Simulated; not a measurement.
# A convergence test on VAg3O4 (C2/c): k mesh of the density

Aim: see how gap, energy and time of VAg3O4 (C2/c) follow the k mesh of the density.

Main program and level: unnamed code; DFT, LDA, plane waves, PAW.

This is a report of a sequence of runs, with most program output left out.

### Step 1. Set-up

Symmetry: C2/c, No. 15, monoclinic system. The conventional cell has a = 10.177 Å, b = 4.979 Å, c = 10.215 Å, α = 90.00°, β = 115.69°, γ = 90.00°. Nearest to V lie 4 O at 1.71 to 1.74 Å. Ag has 4 O at 2.17 to 2.51 Å nearest. Ag has 4 O at 2.36 to 2.38 Å nearest. O has 1 V at 1.74 Å and 3 Ag at 2.17 to 2.45 Å nearest. Nearest to O lie 1 V at 1.71 Å and 3 Ag at 2.20 to 2.51 Å. Farther neighbours and most contacts between anions are not listed.

The cell and positions come from the Crystallography Open Database and are kept as given unless a step says otherwise. The default PAW set here is soft_2. Its files were made with PBE.

### Step 2. k mesh of the density: 2×2×2

Contents of input.yaml:

```yaml
crystal:
  lattice:
    - [5.08835, -2.48935, 0.0]
    - [5.08835, 2.48935, 0.0]
    - [-4.4278563185, 0.0, 9.2053392351]
  atoms:
    - { symbol: V, position: [0.53616, 0.46384, 0.25] }
    - { symbol: V, position: [0.46384, 0.53616, 0.75] }
    - { symbol: Ag, position: [0.21932, 0.30098, 0.40231] }
    - { symbol: Ag, position: [0.69902, 0.78068, 0.09769] }
    - { symbol: Ag, position: [0.78068, 0.69902, 0.59769] }
    - { symbol: Ag, position: [0.30098, 0.21932, 0.90231] }
    - { symbol: Ag, position: [0.0, 0.0, 0.0] }
    - { symbol: Ag, position: [0.0, 0.0, 0.5] }
    - { symbol: O, position: [0.85462, 0.38242, 0.21073] }
    - { symbol: O, position: [0.61758, 0.14538, 0.28927] }
    - { symbol: O, position: [0.14538, 0.61758, 0.78927] }
    - { symbol: O, position: [0.38242, 0.85462, 0.71073] }
    - { symbol: O, position: [0.24073, 0.57213, 0.1027] }
    - { symbol: O, position: [0.42787, 0.75927, 0.3973] }
    - { symbol: O, position: [0.75927, 0.42787, 0.8973] }
    - { symbol: O, position: [0.57213, 0.24073, 0.6027] }
kpoints:
  mp_grid: { grid: [2, 2, 2] }
  band_path:
    path:
      - [0.0, 0.0, 0.0]
      - [-0.32367949, 0.32367949, 0.0]
      - [-0.67632051, -0.32367949, 0.0]
      - [-0.5, -0.5, 0.0]
      - [-0.5, -0.5, 0.5]
      - [-0.70813895, -0.29186105, 0.5]
      - [-0.29186105, 0.29186105, 0.5]
      - [0.0, 0.0, 0.5]
      - [-0.291311541, 0.291311541, 0.0]
      - [-0.097103847, 0.097103847, 0.0]
      - [-0.161839745, 0.161839745, 0.0]
    npoints: 1
hamiltonian:
  xc: lda
scf:
  occupations: { method: fixed }
  n_extra_bands: 9
output:
  eigenvalues: true
```

Run with:

```
$ dft run input.yaml --threads 24 --pin off --max-ram 82944MiB --backend cuda --events-out ev --progress --plain --runs-dir out --devices 1 --max-vram 78GiB
```

Elapsed: 1.3 s, on 1 × NVIDIA GB200 (shared by 2 runs) with 24 threads of Arm Neoverse V2, shared host; peak memory 1.1 GiB; 3.6 s of CPU time.

Numbers from this step:

| Property | Result |
| --- | --- |
| gap | 0.8134 eV |
| valence top at | k = (-0.291, 0.291, 0.000) |
| conduction bottom at | k = (-0.097, 0.097, 0.000) |
| least direct gap | 1.073 eV |

The gap is indirect, with the least direct gap 0.26 eV higher.

### Step 3. k mesh of the density: 4×4×2

Changes to input.yaml since step 2:

```diff
@@ -23,3 +23,3 @@
 kpoints:
-  mp_grid: { grid: [2, 2, 2] }
+  mp_grid: { grid: [4, 4, 2] }
   band_path:
```

The job ended after 1.5 s (1 × NVIDIA GB200 (shared by 2 runs) with 24 threads; peak memory 1 GiB; 4.4 s of CPU time).

This step gave:

```yaml
gap: 0.8148 eV
valence_top_at: k = (-0.291, 0.291, 0.000)
conduction_bottom_at: k = (-0.097, 0.097, 0.000)
least_direct_gap: 1.076 eV
```

The gap is 0.815 eV, +0.001 eV from the run before at this level.

### Step 4. k mesh of the density: 6×6×4 (the default)

input.yaml, the sections that differ from step 3:

```yaml
kpoints:
  mp_grid: { grid: [6, 6, 4] }
  band_path:
    path:
      - [[0.0, 0.0, 0.0], [-0.32367949, 0.32367949, 0.0]]
      - [[-0.67632051, -0.32367949, 0.0], [-0.5, -0.5, 0.0], [0.0, 0.0, 0.0], [-0.5, -0.5, 0.5], [-0.70813895, -0.29186105, 0.5]]
      - [[-0.29186105, 0.29186105, 0.5], [0.0, 0.0, 0.5], [0.0, 0.0, 0.0]]
      - [[-0.5, 0.0, 0.5], [0.0, 0.0, 0.0], [-0.5, 0.0, 0.0]]
    npoints: 10
scf:
  occupations: { method: fermi_dirac, width: 0.02 }
  n_extra_bands: 9
# crystal, hamiltonian, output: as in step 3
```

It took 4 s on 1 × NVIDIA GB200 (shared by 2 runs) with 24 threads; peak memory 1.1 GiB.

Numbers from this step:

```
gap                  : 0.8149 eV
valence top at       : k = (-0.291, 0.291, 0.000)
conduction bottom at : k = (-0.097, 0.097, 0.000)
least direct gap     : 1.076 eV
```

The gap is 0.815 eV, as in the run before at this level.

### Step 5. k mesh of the density: 8×8×4

input.yaml, the sections that differ from step 4:

```yaml
kpoints:
  mp_grid: { grid: [8, 8, 4] }
  band_path:
    path:
      - [0.0, 0.0, 0.0]
      - [-0.32367949, 0.32367949, 0.0]
      - [-0.67632051, -0.32367949, 0.0]
      - [-0.5, -0.5, 0.0]
      - [-0.5, -0.5, 0.5]
      - [-0.70813895, -0.29186105, 0.5]
      - [-0.29186105, 0.29186105, 0.5]
      - [0.0, 0.0, 0.5]
      - [-0.291311541, 0.291311541, 0.0]
      - [-0.097103847, 0.097103847, 0.0]
      - [-0.161839745, 0.161839745, 0.0]
    npoints: 1
scf:
  occupations: { method: fixed }
  n_extra_bands: 9
# crystal, hamiltonian, output: as in step 4
```

Wall time 4.6 s (1 × NVIDIA GB200 (shared by 2 runs) with 24 threads); peak memory 1 GiB; 42 s of CPU time.

Numbers from this step:

* gap: 0.8149 eV
* valence top at: k = (-0.291, 0.291, 0.000)
* conduction bottom at: k = (-0.097, 0.097, 0.000)
* least direct gap: 1.076 eV

The gap is 0.815 eV, as in the run before at this level.

### Step 6. The series

Differences are against the last row; a negative gap means that bands overlap, and a run with a band path holds that path's time. Times are wall times on 1 × NVIDIA GB200 (shared by 2 runs) with 24 threads of Arm Neoverse V2, shared host, good to a factor of about two.

| k mesh of the density | gap (eV) | direct gap (eV) | gap error (eV) | energy error (meV/atom) | irreducible k | time |
| --- | --- | --- | --- | --- | --- | --- |
| 2×2×2 | 0.813 | 1.073 | −0.001 | +2.3 | 6 | 1.3 s |
| 4×4×2 | 0.815 | 1.076 | +0.000 | +0.0 | 14 | 1.5 s |
| 6×6×4 | 0.815 | 1.076 | +0.000 | +0.0 | 47 | 4 s |
| 8×8×4 | 0.815 | 1.076 | +0.000 | +0.0 | 78 | 4.6 s |

### Step 7. Outcome

```json
{
 "2×2×2": "0.813 eV",
 "4×4×2": "0.815 eV",
 "6×6×4": "0.815 eV",
 "8×8×4": "0.815 eV"
}
```

In words: The gap holds to 0.02 eV from 2×2×2 on, the cheapest setting tried. At 2×2×2 the gap is off by −0.001 eV and the energy by +2 meV/atom. The gap is read over the mesh and added points near the edges, so meshes differ mainly through the density and, for a hybrid, the exchange operator. The runs have no spin polarisation. For a closed low-spin shell that is the natural state; where a d or f shell is open it is a constraint, and the gap is then not the crystal's own.

[Paths, hosts, dates, memory and timing lines, banners, echoed tables and standing remarks are left out of the program output.]

[Logs are printed without paths, hosts, clocks, repeated set-up lines and the standing remarks that a program may print on its own settings, such as how far it seeks lower states.]

[Runs of the session that timed out or met a known fault of the program may be left out.]

[Cells called generated may have been cut or substituted from an entry of the Crystallography Open Database or the Materials Project.]

[Hosts, paths, dates, database ids (printed as entryN), source tags and the programs' standing remarks are cut or masked in the printed files.]
